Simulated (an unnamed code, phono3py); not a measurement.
# Heat carried by phonons in AlAs (F-43m), part 2 of 3

Aim: the lattice thermal conductivity of AlAs against temperature, and which phonons carry it.

What experiment has found for this phase:
- thermal conductivity 98 W/m/K near room temperature (given in “Combining the AFLOW GIBBS and Elastic Libraries to efficiently and robustly screen thermo-mechanical properties of solids”, 2017, arXiv:1611.05714)

unnamed code; DFT LDA, scalar-relativistic, plane waves, PAW.

So far. Step 2 (Probe on a coarse mesh): The start is under -1.2 GPa at this level and looks like an insulator or semiconductor on this mesh. Step 4 (Tight relaxation): The residual pressure is 3.9e-4 GPa, small enough for phonons. The relaxed cell has a = 5.629 Å (conventional setting).

**6. A cheap rung, third order supercell 2×2×2, atoms in the supercell 16**

A small supercell and a short cutoff cost little, and show how far such settings carry.

The input, input.yaml:

```yaml
crystal:
  lattice:
    - [0.0, 2.8145444998, 2.8145444998]
    - [2.8145444998, 0.0, 2.8145444998]
    - [2.8145444998, 2.8145444998, 0.0]
  atoms:
    - { symbol: Al, position: [0.0, 0.0, 0.0] }
    - { symbol: As, position: [0.25, 0.25, 0.25] }
kpoints:
  mp_grid: { grid: [6, 6, 6] }
hamiltonian:
  xc: lda
scf:
  occupations: { method: fixed }
output:
  eigenvalues: true
phonons:
  method: fd
  dielectric: true
  supercell: [2, 2, 2]
  temperatures: { t_max: 1000, t_step: 50 }
  qpath:
    path:
      - [[0.0, 0.0, 0.0], [-0.5, -0.5, 0.0], [-0.375, -0.375, 0.25]]
      - [[-0.375, 0.0, 0.375], [0.0, 0.0, 0.0], [0.0, 0.0, 0.5], [-0.5, -0.25, 0.25], [-0.5, -0.5, 0.0]]
    npoints: 10
  third_order: { supercell: [2, 2, 2], pair_cutoff: 2.587 }
  lattice_thermal_conductivity:
    qmesh: [11, 11, 11]
    temperatures: [100.0, 150.0, 200.0, 300.0, 400.0, 500.0, 600.0, 800.0]
    isotope_mass_variance: [{ species: Al, variance: 0.0 }, { species: As, variance: 0.0 }]
```

Launch:

```console
> dft run input.yaml --threads 4 --pin off --max-ram 16384MiB --backend cpu --events-out ev --progress --plain --runs-dir out
```

Numbers of over 12 decimals in the logs are rounded to 6 here.

Log:

```text
Warning: phonons: the dynamical matrix that this run interpolates holds no multipole term above the dipole-dipole one, and a site of this crystal is no centre of inversion, so its interpolated transverse optical and acoustic branches and sound speeds can stay off near Gamma, and the density of states and the thermodynamics with them. What a run solves at a wave vector of phonons.qpoints, Gamma apart, where the deck admits one, is free of this, and under fd what a larger phonons.supercell samples
Warning: phonons.dielectric: true without phonons.rigid_motions: the static dielectric tensor ε⁰ will be withheld (ε∞, Z* and the rows of modes are given); for a crystal or a slab, whose only rigid motions are the translations, set phonons.rigid_motions: translations
[...]
Crystal: 16 atoms, lattice volume = 356.734 Å³
Basis set: ecut = 420 eV, 6879 PW (Γ)
Bands: 88, of which v1, the nominal top of the filled ones, is band 72 counted from 1 (71 counted from 0)
Symmetry: 192 space group operations
k-points: 4 of 27 (time reversal used)
[...]
SCF iter   1: F=—  HF=-42299.828212 eV  |F-HF|=—  |Δ(HF+E_count)|=         —  Δρ=5.18e-8  dr2=8.31e-12  ethr=1.00e-12  ⟨swp⟩=3.0  Hψ=905  notcnv=0
[...]
SCF iter   2: F=-42299.828212 eV  HF=-42299.828212 eV  |F-HF|=1.46e-11  |Δ(HF+E_count)|=  2.91e-11  Δρ=2.85e-8  dr2=2.47e-12  ethr=1.00e-12  ⟨swp⟩=3.0  Hψ=891  notcnv=0
SCF 1 converged in 2 iterations: F = -42299.828212 eV  dr2 = 2.47e-12
[...]
Crystal: 2 atoms, lattice volume = 44.592 Å³
Basis set: ecut = 420 eV, 893 PW (Γ), exchange–correlation on 54×54×54 points (8 copies of the dense FFT grid, shifted against one another)
Bands: 13, of which v1, the nominal top of the filled ones, is band 9 counted from 1 (8 counted from 0)
Symmetry: 24 space group operations
k-points: 46 of 216 (irreducible under 4 space group operations, time reversal used)
[...]
SCF iter   3: F=-5287.478527 eV  HF=-5287.478527 eV  |F-HF|=2.18e-11  |Δ(HF+E_count)|=  4.37e-11  Δρ=2.48e-7  dr2=3.12e-11  ethr=1.00e-12  ⟨swp⟩=3.5  Hψ=2479  notcnv=0
SCF 2 converged in 3 iterations: F = -5287.478527 eV  dr2 = 3.12e-11
[...]
NSCF: frozen V_eff on 2 k-points
DFPT response loops at Γ: preconditioner auto → none (the input reference at scf.mixing.eps_inf says where Resta's filter doesn't serve); β = 0.50; Broyden in place of MSR1
── the response to a field inside a basis, on 8×8×8 k-points: an SCF that follows is theirs, and a resumed run solves both again ──
Bands: 10, of which v1, the nominal top of the filled ones, is band 9 counted from 1 (8 counted from 0)
k-points: 60
[...]
Eigensolver: Dense (60 Hₖ)
SCF iter   1: F=—  HF=-5287.490293 eV  |F-HF|=—  |Δ(HF+E_count)|=         —  Δρ=3.46e-4  dr2=8.82e-5  ethr=1.00e-1
[...]
SCF iter   4: F=-5287.490264 eV  HF=-5287.490264 eV  |F-HF|=1.01e-9  |Δ(HF+E_count)|=   1.35e-7  Δρ=6.41e-6  dr2=1.20e-8  ethr=5.28e-9
SCF 1 converged in 4 iterations: F = -5287.490264 eV  dr2 = 1.20e-8
[...]
Symmetry: 2 space group operations
k-points: 10 of 27 (time reversal used)
[...]
SCF iter   7: F=-42299.828179 eV  HF=-42299.828179 eV  |F-HF|=7.28e-12  |Δ(HF+E_count)|=  7.28e-12  Δρ=1.82e-8  dr2=2.04e-12  ethr=1.00e-12  ⟨swp⟩=4.3  Hψ=3490  notcnv=0
SCF 2 converged in 7 iterations: F = -42299.828179 eV  dr2 = 2.04e-12
[...]
SCF iter   7: F=-42299.828179 eV  HF=-42299.828179 eV  |F-HF|=7.28e-12  |Δ(HF+E_count)|=    0.00e0  Δρ=1.79e-8  dr2=1.74e-12  ethr=1.00e-12  ⟨swp⟩=5.8  Hψ=3351  notcnv=0
SCF 3 converged in 7 iterations: F = -42299.828179 eV  dr2 = 1.74e-12
[...]
SCF iter   3: F=-42299.828212 eV  HF=-42299.828212 eV  |F-HF|=0.00e0  |Δ(HF+E_count)|=  1.46e-11  Δρ=5.52e-8  dr2=4.98e-12  ethr=1.00e-12  ⟨swp⟩=2.0  Hψ=790  notcnv=0
SCF 4 converged in 3 iterations: F = -42299.828212 eV  dr2 = 4.98e-12
Symmetry: 48 space group operations
k-points: 6 of 27 (time reversal used)
[...]
SCF iter   3: F=-42299.828212 eV  HF=-42299.828212 eV  |F-HF|=1.46e-11  |Δ(HF+E_count)|=  2.18e-11  Δρ=8.49e-8  dr2=1.15e-11  ethr=1.00e-12  ⟨swp⟩=2.0  Hψ=1072  notcnv=0
SCF 5 converged in 3 iterations: F = -42299.828212 eV  dr2 = 1.15e-11
Symmetry: 6 space group operations
[...]
SCF iter   7: F=-42299.823413 eV  HF=-42299.823413 eV  |F-HF|=9.46e-11  |Δ(HF+E_count)|=   1.22e-9  Δρ=2.19e-7  dr2=2.92e-10  ethr=1.00e-12  ⟨swp⟩=3.3  Hψ=1825  notcnv=0
SCF 6 converged in 7 iterations: F = -42299.823413 eV  dr2 = 2.92e-10
[...]
SCF 7 converged in 7 iterations: F = -42299.813130 eV  dr2 = 9.15e-10
[...]
SCF 8 converged in 7 iterations: F = -42299.824371 eV  dr2 = 2.45e-10
[...]
SCF 9 converged in 7 iterations: F = -42299.821928 eV  dr2 = 7.04e-10
[...]
SCF 10 converged in 7 iterations: F = -42299.815291 eV  dr2 = 8.43e-10
Symmetry: 1 space group operations
k-points: 14 of 27 (time reversal used)
[...]
SCF 11 converged in 7 iterations: F = -42299.819970 eV  dr2 = 7.42e-10
[...]
SCF 12 converged in 7 iterations: F = -42299.817481 eV  dr2 = 8.13e-10
[...]
SCF 13 converged in 7 iterations: F = -42299.818148 eV  dr2 = 7.21e-10
[...]
SCF 14 converged in 7 iterations: F = -42299.819367 eV  dr2 = 7.72e-10
[...]
SCF 15 converged in 7 iterations: F = -42299.823686 eV  dr2 = 3.02e-10
[...]
SCF 16 converged in 7 iterations: F = -42299.824171 eV  dr2 = 2.49e-10
[...]
SCF 17 converged in 7 iterations: F = -42299.813877 eV  dr2 = 8.46e-10
[...]
SCF 18 converged in 7 iterations: F = -42299.816156 eV  dr2 = 7.77e-10
[...]
SCF 19 converged in 7 iterations: F = -42299.821979 eV  dr2 = 7.78e-10
[...]
SCF 20 converged in 7 iterations: F = -42299.817730 eV  dr2 = 8.20e-10
[...]
SCF 21 converged in 7 iterations: F = -42299.820191 eV  dr2 = 6.98e-10
[...]
SCF 33 converged in 7 iterations: F = -42299.823364 eV  dr2 = 2.95e-10
[...]
SCF iter   7: F=-42299.815296 eV  HF=-42299.815296 eV  |F-HF|=2.62e-10  |Δ(HF+E_count)|=   1.51e-9  Δρ=3.75e-7  dr2=8.66e-10  ethr=1.00e-12  ⟨swp⟩=3.0  Hψ=3852  notcnv=0
SCF 34 converged in 7 iterations: F = -42299.815296 eV  dr2 = 8.66e-10
[...]
SCF iter   7: F=-42299.821925 eV  HF=-42299.821925 eV  |F-HF|=3.13e-10  |Δ(HF+E_count)|=   4.52e-9  Δρ=3.87e-7  dr2=7.98e-10  ethr=1.00e-12  ⟨swp⟩=3.0  Hψ=3319  notcnv=0
SCF 35 converged in 7 iterations: F = -42299.821925 eV  dr2 = 7.98e-10
[...]
SCF iter   7: F=-42299.824330 eV  HF=-42299.824330 eV  |F-HF|=1.46e-11  |Δ(HF+E_count)|=  3.27e-10  Δρ=1.94e-7  dr2=2.26e-10  ethr=1.00e-12  ⟨swp⟩=4.4  Hψ=2705  notcnv=0
SCF 36 converged in 7 iterations: F = -42299.824330 eV  dr2 = 2.26e-10
[...]
SCF iter   7: F=-42299.812979 eV  HF=-42299.812979 eV  |F-HF|=1.16e-10  |Δ(HF+E_count)|=  8.80e-10  Δρ=3.79e-7  dr2=8.71e-10  ethr=1.00e-12  ⟨swp⟩=3.0  Hψ=3422  notcnv=0
SCF 37 converged in 7 iterations: F = -42299.812979 eV  dr2 = 8.71e-10
[...]
SCF iter   7: F=-42299.817483 eV  HF=-42299.817483 eV  |F-HF|=3.35e-10  |Δ(HF+E_count)|=   3.07e-9  Δρ=3.93e-7  dr2=9.06e-10  ethr=1.00e-12  ⟨swp⟩=3.0  Hψ=4696  notcnv=0
SCF 38 converged in 7 iterations: F = -42299.817483 eV  dr2 = 9.06e-10
[...]
SCF iter   7: F=-42299.819970 eV  HF=-42299.819970 eV  |F-HF|=2.91e-10  |Δ(HF+E_count)|=  7.28e-10  Δρ=3.51e-7  dr2=8.38e-10  ethr=1.00e-12  ⟨swp⟩=3.0  Hψ=4333  notcnv=0
SCF 39 converged in 7 iterations: F = -42299.819970 eV  dr2 = 8.38e-10
[...]
SCF iter   7: F=-42299.819361 eV  HF=-42299.819361 eV  |F-HF|=2.55e-10  |Δ(HF+E_count)|=  4.87e-10  Δρ=3.13e-7  dr2=6.79e-10  ethr=1.00e-12  ⟨swp⟩=3.0  Hψ=3392  notcnv=0
SCF 40 converged in 7 iterations: F = -42299.819361 eV  dr2 = 6.79e-10
[...]
SCF iter   7: F=-42299.818151 eV  HF=-42299.818151 eV  |F-HF|=2.47e-10  |Δ(HF+E_count)|=   8.44e-9  Δρ=3.97e-7  dr2=8.49e-10  ethr=1.00e-12  ⟨swp⟩=3.0  Hψ=3380  notcnv=0
SCF 41 converged in 7 iterations: F = -42299.818151 eV  dr2 = 8.49e-10
SCF converged after 2 iterations
Free energy (F): -42299.828212 eV
[...]
Internal energy: -42299.828212 eV  (E = F + TS)
E sigma→0 (E₀):  -42299.828212 eV
Fermi energy:    6.311765 eV
[...]
--- Band table (eV) ---
  k-point 0: bands = [... 68 lower, 5.4800, 6.3118, 6.3118, 6.3118, 7.6301, 7.6301, 7.6301, 8.2912, ... 12 higher]
  k-point 1: bands = [... 68 lower, 5.6425, 5.6425, 6.0460, 6.0460, 8.3064, 8.3064, 8.3064, 8.6208, ... 12 higher]
  k-point 2: bands = [... 68 lower, 5.4222, 5.4222, 5.5151, 5.5151, 8.2138, 9.2325, 9.4048, 9.4048, ... 12 higher]
  k-point 3: bands = [... 68 lower, 4.8545, 5.0646, 5.0646, 5.9708, 8.8227, 9.3419, 9.3419, 9.9199, ... 12 higher]
--- Phonons: 2 displaced members + reference (amplitude 0.0025 Å, Σ member SCF iterations 14) ---
  symmetry images taken by strict's conditions (phonons.symmetry_images: auto; settled by the asymmetry read); asymmetry of the core-correction force 1.4e-7 eV/Å at the most on a site, 1.4e-6 eV/Å summed over every site of the supercell
  ASR residual: 1.733e-4 → 0.000e0 eV/Å²; symmetrization residual: 2.883e-5 eV/Å²
  largest component of a force at the reference: 8.0e-17 eV/Å
  ASR residual per site (eV/Å²): 1.73e-4 3.08e-5
  Γ frequencies (cm⁻¹): 0.00 0.00 0.00 358.62 358.62 358.62
  Unit cell's response to a homogeneous field: 3 representative field directions (Σ response iterations 15)
  ε∞ (high-frequency dielectric tensor):
        9.442740     0.000000     0.000000
        0.000000     9.442740     0.000000
        0.000000     0.000000     9.442740
  ε⁰ (static dielectric tensor): not given — the deck does not say what the cell's rigid motions are, and on a molecule in a box or a wire the rigid rotations would enter the sum over the modes at Γ. For a crystal or a slab, whose only rigid motions are the translations, set phonons.rigid_motions: translations.
  Born effective charges Z* (e; rows j = field, columns β = displacement):
    site 0:
         2.14806    0.00000   -0.00000
         0.00000    2.14806    0.00000
        -0.00000    0.00000    2.14806
    site 1:
        -2.14806   -0.00000    0.00000
        -0.00000   -2.14806   -0.00000
         0.00000   -0.00000   -2.14806
  Z* charge neutrality: 7.326e-5 e pre-enforcement
  solved inside a basis spanned on the 6×6×6 k-mesh, on 8×8×8 k-points transformed towards the longest dipole: ε∞ is read to err by 2.6e-2, Z* by 1.6e-2 e; Z* is corrected for what the basis lacks
  optical modes at Γ without the LO–TO term, one row a degenerate level:
      ω (cm⁻¹)  modes    IR ((D/Å)²/amu)
        358.62      3            16.0987
  optical modes at Γ + LO–TO along q̂ = [1.0000, 0.0000, 0.0000]:
      ω (cm⁻¹)  modes    IR ((D/Å)²/amu)
        358.62      2            10.7325
        394.70      1             5.3662
  optical modes at Γ + LO–TO along q̂ = [0.0000, 1.0000, 0.0000]:
      ω (cm⁻¹)  modes    IR ((D/Å)²/amu)
        358.62      2            10.7325
        394.70      1             5.3662
  optical modes at Γ + LO–TO along q̂ = [0.0000, 0.0000, 1.0000]:
      ω (cm⁻¹)  modes    IR ((D/Å)²/amu)
        358.62      2            10.7325
        394.70      1             5.3662
  density of states and harmonic sums: on the 20×20×20 q-mesh, interpolated from the force constants of a 2×2×2 supercell (with the dipole–dipole term)
  largest difference from the sums on the solved wave vectors: F 6.05e-2 eV, S 9.28e-5 and C_V 3.22e-5 eV/K
  zero-point energy: 0.088464 eV/cell   skipped modes (ω ≤ 0): 3   left out of the sums: 6.25e-5 of the cell's modes: C_V's classical limit lies that fraction below 3 k_B per atom; for a crystal, a wire or a layer, F and S can be off by more, and a phonons.interpolated_qmesh denser along its periods is the remedy for the sampling
--- Third-order force constants: 36 member SCFs in a 2×2×2 supercell (pair cutoff 2.587 Å, amplitude 0.03 Å, SCF threshold 1.00e-9 eV, Σ member SCF iterations 252) ---
[...]
26 force-constant blocks with the first atom in the home cell, fitted with 10 parameters over 4 symmetry orbits; no atom triplet left out
  sum-rule residual: 3.746e-1 → 1.559e-14 eV/Å³; symmetrization residual: 1.240e-2 eV/Å³; largest sum-rule correction relative to its orbit: 3.607e-2, on the orbit of the block of home site 0 with site 1 of cell (-1, 0, 0) and site 0 of cell (0, 0, 0), whose norm before the correction was 2.678e1 eV/Å³
--- Lattice thermal conductivity: 11×11×11 mesh (56 irreducible points), tetrahedron method ---
  three-phonon and isotope scattering only; four-phonon, boundary and, in a metal, phonon-electron scattering are left out
  each conductivity is what the modes' populations carry and what the coherences between them add
  conductivity (a third of the tensor's trace), W/(m K), in the relaxation-time approximation and from the full solution:
       T (K)   relaxation time   full solution  iterations             ending  least Ritz value
      100.00          164.2717        171.5829           8          converged          5.637e-1
      150.00          105.1045        107.0220           8          converged          5.764e-1
      200.00           77.6130         78.4214           8          converged          5.820e-1
      300.00           51.1959         51.4863           8          converged          5.862e-1
      400.00           38.2689         38.4312           8          converged          5.877e-1
      500.00           30.5735         30.6843           8          converged          5.884e-1
      600.00           25.4624         25.5465           8          converged          5.887e-1
      800.00           19.0909         19.1480           8          converged          5.891e-1
```

Run time: 4.4 min. Hardware: 4 threads of Arm Neoverse V1, shared host; peak memory 1.1 GiB.

This step gave:

| Item | Value |
| --- | --- |
| Γ frequencies | 0, 0, 0, 358.6, 358.6, 358.6 cm⁻¹ (negative: imaginary) |
| lowest frequency on the path | 0 cm⁻¹ |
| zero-point energy | 0.08846 eV/cell |
| point group | -43m |
| highest frequency | 394.7 cm⁻¹ |
| Debye temperature from the second moment | 498 K |
| κ at 300 K (relaxation time) | 51.2 W/m/K |
| κ at 300 K (full solution) | 51.49 W/m/K |
| dipole term | run |
| mean free path at half of κ | 131 nm |
| share of κ above the three lowest branches | 0.025 |
| third-order blocks | 26 |
| periodic aliases dropped | 0 |
| largest relative sum-rule correction | 0.03607 |
| displaced cells, third order | 36 |

W/m/K. Kappa, by row:

| T (K) | RTA xx | RTA yy | RTA zz | full xx | full yy | full zz | coherence part xx | coherence part yy | coherence part zz | ending | iterations | least Ritz value |
| --- | --- | --- | --- | --- | --- | --- | --- | --- | --- | --- | --- | --- |
| 100 | 164.3 | 164.3 | 164.3 | 171.6 | 171.6 | 171.6 | 0.007221 | 0.007221 | 0.007221 | converged | 8 | 0.564 |
| 150 | 105.1 | 105.1 | 105.1 | 107 | 107 | 107 | 0.01485 | 0.01485 | 0.01485 | converged | 8 | 0.576 |
| 200 | 77.61 | 77.61 | 77.61 | 78.42 | 78.42 | 78.42 | 0.01902 | 0.01902 | 0.01902 | converged | 8 | 0.582 |
| 300 | 51.2 | 51.2 | 51.2 | 51.49 | 51.49 | 51.49 | 0.02249 | 0.02249 | 0.02249 | converged | 8 | 0.586 |
| 400 | 38.27 | 38.27 | 38.27 | 38.43 | 38.43 | 38.43 | 0.02411 | 0.02411 | 0.02411 | converged | 8 | 0.588 |
| 500 | 30.57 | 30.57 | 30.57 | 30.68 | 30.68 | 30.68 | 0.02537 | 0.02537 | 0.02537 | converged | 8 | 0.588 |
| 600 | 25.46 | 25.46 | 25.46 | 25.55 | 25.55 | 25.55 | 0.02662 | 0.02662 | 0.02662 | converged | 8 | 0.589 |
| 800 | 19.09 | 19.09 | 19.09 | 19.15 | 19.15 | 19.15 | 0.0293 | 0.0293 | 0.0293 | converged | 8 | 0.589 |

This rung gives 51.2 W/(m K) at 300 K by relaxation time, but with 16 atoms, 1 neighbour distance inside the cutoff and a 11×11×11 mesh it is a test, not the conductivity of the crystal.

(Part 2 of 3 ends here.)

[Logs are printed without paths, hosts, clocks, repeated set-up lines and the standing remarks that a program may print on its own settings, such as how far it seeks lower states.]

[Hosts, paths, dates, database ids (printed as entryN), source tags and the programs' standing remarks are cut or masked in the printed files.]

[A step with changed settings may run another functional than the one named; its input shows which.]
